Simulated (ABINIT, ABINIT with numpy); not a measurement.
# Zero-point renormalisation of the gap of MgO (Periclase) by perturbation theory

How far do phonons shift the band edges of MgO (Periclase), and how fast does the sum over wavevectors converge?

Method: DFT LDA, scalar-relativistic, plane waves, PseudoDojo norm-conserving pseudopotentials, in ABINIT 10.8.3.

This is a report of a sequence of runs, with most program output left out.

The database entry behind the starting cell differs from later determinations by our own check (about 0.1 % long), so it need not match the best structure at ambient conditions.

### 1. The structure

It takes space group Fm-3m (No. 225, cubic). The conventional cell has a = 4.217 Å, b = 4.217 Å, c = 4.217 Å, α = 90.00°, β = 90.00°, γ = 90.00°. Mg has 6 O at 2.11 Å nearest. Nearest to O lie 6 Mg at 2.11 Å. Farther neighbours and most contacts between anions are not listed.

### 2. Ground state

The ground state, with its potential written out for the Sternheimer part of the self-energy.

gs.abi

```
# ground state
tolvrs 1.0d-16
prtden 1
prtwf 1

# basis, mesh and filling
ecut 42.0
ngkpt 8 8 8
nshiftk 1
shiftk 0.0 0.0 0.0
istwfk *1
occopt 1
nband 8
nstep 100
diemac 9.0
prtebands 0
prtgsr 0

# cell and atoms
acell 3*1.0 Angstrom
rprim 
    -2.1085 0.0 2.1085
    0.0 2.1085 2.1085
    -2.1085 2.1085 0.0
ntypat 2
znucl 12 8
natom 2
typat 1 2
xred 
    0.0 0.0 0.0
    0.5 0.5 0.5
pp_dirpath "./pseudo"
pseudos "Mg.upf, O.upf"

prtpot 1
```

Launch:

```console
$ OMP_NUM_THREADS=1 mpirun -n 4 abinit gs.abi > gs.log
```

Run time: 4.8 s. Hardware: 4 MPI ranks of Arm Neoverse V2, shared host; peak memory 0.07 GiB.

Numbers from this step:

```yaml
free_energy: -2065.8097 eV
volume_per_atom: 9.374 Å³
pressure: -6.501 GPa
```

At -6.5 GPa the cell is away from the equilibrium volume of this level: left free, it would shrink.

### 3. Phonons and first-order potentials

Phonons and first-order potentials on the 4×4×4 mesh, with the field response for the long-range dipole terms.

dfpt.abi

```
ndtset 9

# common to the responses
getwfk_filepath "gso_WFK"
nqpt 1
kptopt 3
rfphon 1
rfatpol 1 2
rfdir 1 1 1
tolvrs 1.0d-08
prtpot 1
prtwf 0
prepgkk 0

# d/dk
qpt1 0.0 0.0 0.0
kptopt1 2
rfphon1 0
rfelfd1 2
iscf1 -3
tolvrs1 0.0
tolwfr1 1.0d-18
prtwf1 1
prtpot1 0

# zone centre: displacements and field
qpt2 0.0 0.0 0.0
kptopt2 2
rfelfd2 3
getddk2 1

# the other wavevectors
qpt3 0.25 0.0 0.0
qpt4 0.5 0.0 0.0
qpt5 0.25 0.25 0.0
qpt6 0.5 0.25 0.0
qpt7 -0.25 0.25 0.0
qpt8 0.5 0.5 0.0
qpt9 -0.25 0.5 0.25
getwfq_filepath3 "gso_WFK"
getwfq_filepath4 "gso_WFK"
getwfq_filepath5 "gso_WFK"
getwfq_filepath6 "gso_WFK"
getwfq_filepath7 "gso_WFK"
getwfq_filepath8 "gso_WFK"
getwfq_filepath9 "gso_WFK"

# basis, mesh and filling
ecut 42.0
ngkpt 8 8 8
nshiftk 1
shiftk 0.0 0.0 0.0
istwfk *1
occopt 1
nband 8
nstep 100
diemac 9.0
prtebands 0
prtgsr 0

# cell and atoms
acell 3*1.0 Angstrom
rprim 
    -2.1085 0.0 2.1085
    0.0 2.1085 2.1085
    -2.1085 2.1085 0.0
ntypat 2
znucl 12 8
natom 2
typat 1 2
xred 
    0.0 0.0 0.0
    0.5 0.5 0.5
pp_dirpath "./pseudo"
pseudos "Mg.upf, O.upf"
```

Launch:

```console
$ OMP_NUM_THREADS=1 mpirun -n 4 abinit dfpt.abi > dfpt.log
```

It took 19 min on 4 MPI ranks; peak memory 0.17 GiB; 74 min of CPU time.

ε∞:

```
3.22 0.00 0.00
0.00 3.22 0.00
0.00 0.00 3.22
```

The ε∞ is isotropic, 3.22.

### 4. Bands for the sum, k-mesh 4×4×4

The sum over wavevectors needs wavefunctions at k + q, with a few empty bands.

nscf4_18.abi

```
# bands on the mesh of the sum
iscf -2
getden_filepath "gso_DEN"
tolwfr 1.0d-16
nbdbuf 4
prtwf 1

# basis, mesh and filling
ecut 42.0
ngkpt 4 4 4
nshiftk 1
shiftk 0.0 0.0 0.0
istwfk *1
occopt 1
nband 22
nstep 100
diemac 9.0
prtebands 0
prtgsr 0

# cell and atoms
acell 3*1.0 Angstrom
rprim 
    -2.1085 0.0 2.1085
    0.0 2.1085 2.1085
    -2.1085 2.1085 0.0
ntypat 2
znucl 12 8
natom 2
typat 1 2
xred 
    0.0 0.0 0.0
    0.5 0.5 0.5
pp_dirpath "./pseudo"
pseudos "Mg.upf, O.upf"
```

Launch:

```console
$ OMP_NUM_THREADS=1 mpirun -n 4 abinit nscf4_18.abi > nscf4_18.log
```

Wall time 2.6 s (4 MPI ranks); peak memory 0.06 GiB; 10 s of CPU time.

This step gave:

| Quantity | Value |
| --- | --- |
| gap on the mesh of this run | 4.656 eV |

### 5. Self-energy, k-mesh 4×4×4, fine mesh 4×4×4

The Fan–Migdal and Debye–Waller terms at the band edges. High empty bands enter by the Sternheimer equation, and the divergence of polar coupling at the zone centre is integrated analytically.

eph_q4.abi

```
# electron-phonon self-energy
optdriver 7
eph_task 4
getddb_filepath "merged_DDB"
getdvdb_filepath "merged_DVDB"
getwfk_filepath "nscf4_18o_WFK"
getpot_filepath "gso_POT"
ddb_ngqpt 4 4 4
eph_ngqpt_fine 4 4 4
eph_stern 1
eph_intmeth 1
zcut 0.01 eV
tmesh 0.0 100.0 9
gw_qprange 0
symsigma 1
eph_frohl_ntheta 12
nfreqsp 241
freqspmax 2.4 eV
prtphdos 0
mixprec 1
boxcutmin 1.1
tolwfr 1.0d-14

# basis, mesh and filling
ecut 42.0
ngkpt 4 4 4
nshiftk 1
shiftk 0.0 0.0 0.0
istwfk *1
occopt 1
nband 18
nstep 100
diemac 9.0
prtebands 0
prtgsr 0

# cell and atoms
acell 3*1.0 Angstrom
rprim 
    -2.1085 0.0 2.1085
    0.0 2.1085 2.1085
    -2.1085 2.1085 0.0
ntypat 2
znucl 12 8
natom 2
typat 1 2
xred 
    0.0 0.0 0.0
    0.5 0.5 0.5
pp_dirpath "./pseudo"
pseudos "Mg.upf, O.upf"
```

mrgddb.in

```
merged_DDB
merged
8
dfpto_DS2_DDB
dfpto_DS3_DDB
dfpto_DS4_DDB
dfpto_DS5_DDB
dfpto_DS6_DDB
dfpto_DS7_DDB
dfpto_DS8_DDB
dfpto_DS9_DDB
```

mrgdv.in

```
merged_DVDB
merged
28
dfpto_DS2_POT1
dfpto_DS2_POT4
dfpto_DS3_POT1
dfpto_DS3_POT2
dfpto_DS3_POT4
dfpto_DS3_POT5
dfpto_DS4_POT1
dfpto_DS4_POT2
dfpto_DS4_POT4
dfpto_DS4_POT5
dfpto_DS5_POT1
dfpto_DS5_POT4
dfpto_DS6_POT1
dfpto_DS6_POT2
dfpto_DS6_POT3
dfpto_DS6_POT4
dfpto_DS6_POT5
dfpto_DS6_POT6
dfpto_DS7_POT1
dfpto_DS7_POT3
dfpto_DS7_POT4
dfpto_DS7_POT6
dfpto_DS8_POT1
dfpto_DS8_POT4
dfpto_DS9_POT1
dfpto_DS9_POT2
dfpto_DS9_POT4
dfpto_DS9_POT5
```

Launch:

```console
$ OMP_NUM_THREADS=1 mpirun -n 4 abinit eph_q4.abi > eph_q4.log
```

Elapsed: 2.1 s, on 4 MPI ranks; peak memory 0.08 GiB.

Bands 1 to 8 are filled. Self energy, by row:

```csv
T (K),k1,k2,k3,band,E_KS (eV),E_QP (eV),E_QP - E_KS (eV),Re Sigma(E_KS) (eV),Im Sigma(E_KS) (eV),Z,Fan-Migdal (eV),Debye-Waller (eV)
0,0,0,0,6,4.311,4.701,0.39,0.468,-0.002,0.834,-4.029,4.497
0,0,0,0,7,4.311,4.701,0.39,0.468,-0.002,0.834,-4.029,4.497
0,0,0,0,8,4.311,4.701,0.39,0.468,-0.002,0.834,-4.029,4.497
0,0,0,0,9,8.967,8.518,-0.449,-0.458,0,0.981,-0.438,-0.02
300,0,0,0,6,4.311,4.697,0.386,0.485,-0.003,0.796,-6.001,6.486
300,0,0,0,7,4.311,4.697,0.386,0.485,-0.003,0.796,-6.001,6.486
300,0,0,0,8,4.311,4.697,0.386,0.485,-0.003,0.796,-6.001,6.486
300,0,0,0,9,8.967,8.496,-0.471,-0.484,0,0.974,-0.414,-0.07
600,0,0,0,6,4.311,4.692,0.381,0.547,-0.004,0.696,-10.46,11
600,0,0,0,7,4.311,4.692,0.381,0.547,-0.004,0.696,-10.46,11
600,0,0,0,8,4.311,4.692,0.381,0.547,-0.004,0.696,-10.46,11
600,0,0,0,9,8.967,8.437,-0.53,-0.554,0,0.957,-0.408,-0.146
```

Non-adiabatic Allen-Heine-Cardona theory, fixed cell. Table of shift of the fundamental gap, on the mass shell by temperature:

```csv
temperature (K),"shift of the fundamental gap, on the mass shell (meV)"
0,-926
100,-927
200,-940
300,-969
400,-1008
500,-1053
600,-1101
700,-1152
800,-1203
```

### 6. The electron–phonon self-energy, k-mesh 8×8×8, fine mesh 8×8×8

A denser mesh for the sum, with the potentials interpolated from the coarse one.

eph_q8.abi, as its differences from eph_q4.abi of step 5:

```diff
@@ -5,6 +5,6 @@
 getdvdb_filepath "merged_DVDB"
-getwfk_filepath "nscf4_18o_WFK"
+getwfk_filepath "nscf8_18o_WFK"
 getpot_filepath "gso_POT"
 ddb_ngqpt 4 4 4
-eph_ngqpt_fine 4 4 4
+eph_ngqpt_fine 8 8 8
 eph_stern 1
@@ -25,3 +25,3 @@
 ecut 42.0
-ngkpt 4 4 4
+ngkpt 8 8 8
 nshiftk 1
```

Launch:

```console
$ OMP_NUM_THREADS=1 mpirun -n 4 abinit eph_q8.abi > eph_q8.log
```

It took 3.4 s on 4 MPI ranks; peak memory 0.09 GiB.

Bands 1 to 8 are filled; E_QP and Z are left blank where the level sits near a pole and the linearised equation fails. Self energy, by row:

```csv
T (K),k1,k2,k3,band,E_KS (eV),E_QP (eV),E_QP - E_KS (eV),Re Sigma(E_KS) (eV),Im Sigma(E_KS) (eV),Z,Fan-Migdal (eV),Debye-Waller (eV)
0,0,0,0,6,4.311,4.54,0.228,0.345,-0.005,0.661,-4.248,4.593
0,0,0,0,7,4.311,4.54,0.228,0.345,-0.005,0.661,-4.248,4.593
0,0,0,0,8,4.311,4.54,0.228,0.345,-0.005,0.661,-4.248,4.593
0,0,0,0,9,8.967,8.686,-0.281,-0.292,0,0.963,-0.271,-0.021
300,0,0,0,6,4.311,-,-,0.384,-0.015,-,-6.541,6.926
300,0,0,0,7,4.311,-,-,0.384,-0.015,-,-6.541,6.926
300,0,0,0,8,4.311,-,-,0.384,-0.015,-,-6.541,6.926
300,0,0,0,9,8.967,8.661,-0.306,-0.321,0,0.953,-0.245,-0.076
600,0,0,0,6,4.311,-,-,0.55,-0.065,-,-11.32,11.87
600,0,0,0,7,4.311,-,-,0.55,-0.065,-,-11.32,11.87
600,0,0,0,8,4.311,-,-,0.55,-0.065,-,-11.32,11.87
600,0,0,0,9,8.967,8.595,-0.372,-0.401,-0.001,0.927,-0.243,-0.158
```

Non-adiabatic Allen-Heine-Cardona theory, fixed cell. Table of shift of the fundamental gap, on the mass shell by temperature:

```csv
temperature (K),"shift of the fundamental gap, on the mass shell (meV)"
0,-637
100,-639
200,-657
300,-705
400,-775
500,-860
600,-951
700,-1048
800,-1150
```

On the mass shell the zero-point shift moves by +289 meV from the mesh before.

### 7. Self-energy, k-mesh 16×16×16, fine mesh 16×16×16

eph_q16.abi, as its differences from eph_q8.abi of step 6:

```diff
@@ -5,6 +5,6 @@
 getdvdb_filepath "merged_DVDB"
-getwfk_filepath "nscf8_18o_WFK"
+getwfk_filepath "nscf16_18o_WFK"
 getpot_filepath "gso_POT"
 ddb_ngqpt 4 4 4
-eph_ngqpt_fine 8 8 8
+eph_ngqpt_fine 16 16 16
 eph_stern 1
@@ -25,3 +25,3 @@
 ecut 42.0
-ngkpt 8 8 8
+ngkpt 16 16 16
 nshiftk 1
```

Launch:

```console
$ OMP_NUM_THREADS=1 mpirun -n 4 abinit eph_q16.abi > eph_q16.log
```

Run time: 8.5 s. Hardware: 4 MPI ranks; peak memory 0.12 GiB.

Bands 1 to 8 are filled; E_QP and Z are left blank where the level sits near a pole and the linearised equation fails. Self energy, by row:

```csv
T (K),k1,k2,k3,band,E_KS (eV),E_QP (eV),E_QP - E_KS (eV),Re Sigma(E_KS) (eV),Im Sigma(E_KS) (eV),Z,Fan-Migdal (eV),Debye-Waller (eV)
0,0,0,0,6,4.311,4.469,0.157,0.314,-0.01,0.502,-4.307,4.62
0,0,0,0,7,4.311,4.469,0.157,0.314,-0.01,0.502,-4.307,4.62
0,0,0,0,8,4.311,4.469,0.157,0.314,-0.01,0.502,-4.307,4.62
0,0,0,0,9,8.967,8.764,-0.203,-0.226,-0.001,0.897,-0.205,-0.021
300,0,0,0,6,4.311,-,-,0.34,-0.017,-,-6.825,7.166
300,0,0,0,7,4.311,-,-,0.34,-0.017,-,-6.825,7.166
300,0,0,0,8,4.311,-,-,0.34,-0.017,-,-6.825,7.166
300,0,0,0,9,8.967,8.739,-0.227,-0.259,-0.001,0.877,-0.18,-0.079
600,0,0,0,6,4.311,-,-,0.438,-0.049,-,-11.91,12.35
600,0,0,0,7,4.311,-,-,0.438,-0.049,-,-11.91,12.35
600,0,0,0,8,4.311,-,-,0.438,-0.049,-,-11.91,12.35
600,0,0,0,9,8.967,8.68,-0.287,-0.356,-0.002,0.807,-0.192,-0.164
```

Non-adiabatic Allen-Heine-Cardona theory, fixed cell. Shift of the fundamental gap, on the mass shell against temperature:

```csv
temperature (K),"shift of the fundamental gap, on the mass shell (meV)"
0,-540
100,-543
200,-560
300,-599
400,-656
500,-722
600,-794
700,-869
800,-947
```

On the mass shell the zero-point shift moves by +97 meV from the mesh before.

### 8. Bands for the sum, k-mesh 24×24×24

The geometry of step 4 again, with the k-mesh changed.

nscf24_18.abi, as its differences from nscf4_18.abi of step 4:

```diff
@@ -9,3 +9,3 @@
 ecut 42.0
-ngkpt 4 4 4
+ngkpt 24 24 24
 nshiftk 1
```

The mesh is denser.

Launch:

```console
$ OMP_NUM_THREADS=1 mpirun -n 4 abinit nscf24_18.abi > nscf24_18.log
```

Run time: 59 s. Hardware: 4 MPI ranks; peak memory 0.12 GiB.

### 9. The electron–phonon self-energy, k-mesh 24×24×24, fine mesh 24×24×24

eph_q24.abi, as its differences from eph_q16.abi of step 7:

```diff
@@ -5,6 +5,6 @@
 getdvdb_filepath "merged_DVDB"
-getwfk_filepath "nscf16_18o_WFK"
+getwfk_filepath "nscf24_18o_WFK"
 getpot_filepath "gso_POT"
 ddb_ngqpt 4 4 4
-eph_ngqpt_fine 16 16 16
+eph_ngqpt_fine 24 24 24
 eph_stern 1
@@ -25,3 +25,3 @@
 ecut 42.0
-ngkpt 16 16 16
+ngkpt 24 24 24
 nshiftk 1
```

Launch:

```console
$ OMP_NUM_THREADS=1 mpirun -n 4 abinit eph_q24.abi > eph_q24.log
```

Run time: 21 s. Hardware: 4 MPI ranks; peak memory 0.18 GiB; 82 s of CPU time.

Bands 1 to 8 are filled; E_QP and Z are left blank where the level sits near a pole and the linearised equation fails. Self energy, by row:

```csv
T (K),k1,k2,k3,band,E_KS (eV),E_QP (eV),E_QP - E_KS (eV),Re Sigma(E_KS) (eV),Im Sigma(E_KS) (eV),Z,Fan-Migdal (eV),Debye-Waller (eV)
0,0,0,0,6,4.311,-,-,0.31,-0.013,-,-4.315,4.625
0,0,0,0,7,4.311,-,-,0.31,-0.013,-,-4.315,4.625
0,0,0,0,8,4.311,-,-,0.31,-0.013,-,-4.315,4.625
0,0,0,0,9,8.967,8.791,-0.176,-0.214,-0.002,0.821,-0.193,-0.021
300,0,0,0,6,4.311,-,-,0.336,-0.024,-,-6.911,7.247
300,0,0,0,7,4.311,-,-,0.336,-0.024,-,-6.911,7.247
300,0,0,0,8,4.311,-,-,0.336,-0.024,-,-6.911,7.247
300,0,0,0,9,8.967,8.781,-0.186,-0.253,-0.004,0.735,-0.173,-0.08
600,0,0,0,6,4.311,-,-,0.427,-0.078,-,-12.08,12.51
600,0,0,0,7,4.311,-,-,0.427,-0.078,-,-12.08,12.51
600,0,0,0,8,4.311,-,-,0.427,-0.078,-,-12.08,12.51
600,0,0,0,9,8.967,-,-,-0.376,-0.012,-,-0.211,-0.165
```

Non-adiabatic Allen-Heine-Cardona theory, fixed cell. Table of shift of the fundamental gap, on the mass shell by temperature:

```csv
temperature (K),"shift of the fundamental gap, on the mass shell (meV)"
0,-524
100,-527
200,-545
300,-589
400,-651
500,-724
600,-803
700,-888
800,-975
```

On the mass shell the zero-point shift moves by +16 meV from the mesh before.

### 10. Self-energy on 24×24×24, no Fröhlich term, k-mesh 24×24×24, fine mesh 24×24×24

eph_q24-nofrohl.abi, as its differences from eph_q24.abi of step 9:

```diff
@@ -15,3 +15,3 @@
 symsigma 1
-eph_frohl_ntheta 12
+eph_frohl_ntheta 0
 nfreqsp 241
```

Launch:

```console
$ OMP_NUM_THREADS=1 mpirun -n 4 abinit eph_q24-nofrohl.abi > eph_q24-nofrohl.log
```

The job ended after 20 s (4 MPI ranks; peak memory 0.18 GiB; 80 s of CPU time).

Numbers from this step:

```yaml
zero_point_shift_linearised: -236 meV
zero_point_shift_on_the_mass_shell: -401 meV
valence_shift: 249 meV, on the mass shell, 0 K
conduction_shift: -152 meV, on the mass shell, 0 K
gap_shift_at_300_k: -465 meV
```

Bands 1 to 8 are filled; E_QP and Z are left blank where the level sits near a pole and the linearised equation fails. Self energy, by row:

```csv
T (K),k1,k2,k3,band,E_KS (eV),E_QP (eV),E_QP - E_KS (eV),Re Sigma(E_KS) (eV),Im Sigma(E_KS) (eV),Z,Fan-Migdal (eV),Debye-Waller (eV)
0,0,0,0,6,4.311,-,-,0.249,-0.013,-,-4.377,4.625
0,0,0,0,7,4.311,-,-,0.249,-0.013,-,-4.377,4.625
0,0,0,0,8,4.311,-,-,0.249,-0.013,-,-4.377,4.625
0,0,0,0,9,8.967,8.842,-0.125,-0.152,-0.002,0.821,-0.131,-0.021
300,0,0,0,6,4.311,-,-,0.274,-0.024,-,-6.972,7.247
300,0,0,0,7,4.311,-,-,0.274,-0.024,-,-6.972,7.247
300,0,0,0,8,4.311,-,-,0.274,-0.024,-,-6.972,7.247
300,0,0,0,9,8.967,8.827,-0.14,-0.191,-0.004,0.735,-0.111,-0.08
600,0,0,0,6,4.311,-,-,0.365,-0.078,-,-12.15,12.51
600,0,0,0,7,4.311,-,-,0.365,-0.078,-,-12.15,12.51
600,0,0,0,8,4.311,-,-,0.365,-0.078,-,-12.15,12.51
600,0,0,0,9,8.967,-,-,-0.315,-0.012,-,-0.149,-0.165
```

Non-adiabatic Allen-Heine-Cardona theory, fixed cell. The shift of the fundamental gap, on the mass shell by temperature:

```csv
temperature (K),"shift of the fundamental gap, on the mass shell (meV)"
0,-401
100,-404
200,-422
300,-465
400,-527
500,-600
600,-680
700,-765
800,-851
```

This run: without the analytic Froehlich term at the zone centre.

Side by side:

```csv
quantity,this run,reference run on the same mesh,difference
zero-point shift on the mass shell (meV),-401,-524,123
"valence shift (meV, on the mass shell, 0 K)",249,310,-61
"conduction shift (meV, on the mass shell, 0 K)",-152,-214,62
gap shift at 300 K (meV),-465,-589,124
```

One result that differs is the conduction shift, -152 meV, on the mass shell, 0 K against -214 meV, on the mass shell, 0 K.

### 11. Convergence with the mesh

This step: DFT LDA, scalar-relativistic, plane waves, PseudoDojo norm-conserving pseudopotentials (ABINIT with numpy post-processing).

Hardware: a CPU of Arm Neoverse V2, shared host.

Fundamental gap on each mesh; potentials interpolated from the coarse mesh. Series, by row:

```csv
mesh of the sum,Kohn-Sham gap (eV),"zero-point shift, linearised quasiparticle equation (meV)",zero-point shift on the mass shell (meV),the same without the Froehlich term at the zone centre (meV),shift at 300 K on the mass shell (meV),CPU time with the phonons (s)
4x4x4,4.656,-839,-926,-182,-969,4490
8x8x8,4.656,-509,-637,-267,-705,4508
16x16x16,4.656,-360,-540,-355,-599,4593
24x24x24,4.656,-314,-524,-401,-589,4788
```

### 12. What came out

```json
{
 "Kohn–Sham gap": "4.66 eV",
 "zero-point shift of the gap, 4×4×4 wavevectors": "-926 meV on the mass shell, -839 meV linearised",
 "zero-point shift of the gap, 8×8×8 wavevectors": "-637 meV on the mass shell, -509 meV linearised",
 "zero-point shift of the gap, 16×16×16 wavevectors": "-540 meV on the mass shell, -360 meV linearised",
 "zero-point shift of the gap, 24×24×24 wavevectors": "-524 meV on the mass shell, -314 meV linearised",
 "shift at 300 K, densest mesh": "-589 meV"
}
```

Zero-point motion shifts the gap of MgO (Periclase) by -524 meV on the densest mesh, 11 % of the Kohn–Sham gap, and heating to 300 K adds -65 meV. The cell is of space group Fm-3m, at a pressure of -7 GPa at this level. On the densest mesh the valence top moves by +310 meV and the conduction bottom by -214 meV at 0 K. The last refinement of the mesh changed the shift by +16 meV, which is small against the shift. A quasiparticle weight far from one shows that the linearised equation is unreliable here; the on-shell value is the steadier one. The Fröhlich pole makes the plain sum converge as a + b/N at large N. The last two meshes, N = 16 and 24, extrapolate to a = -493 meV, against -524 meV with the analytic term on the densest mesh; coarser meshes do not yet follow the law. Without the analytic Fröhlich term at the zone centre the densest mesh gives -401 meV against -524 meV with it. The difference is the size of the analytic term on this mesh. Thermal expansion and anharmonic terms are left out, and cutoffs and meshes are modest. On the mass shell means the self-energy taken at the Kohn–Sham level; linearised means that value times the weight Z.

[Launcher and loader lines and one remark on files are left out of these logs.]

[Logs are printed without paths, hosts, clocks, repeated set-up lines and the standing remarks that a program may print on its own settings, such as how far it seeks lower states.]

[Hosts, paths, dates, database ids (printed as entryN), source tags and the programs' standing remarks are cut or masked in the printed files.]
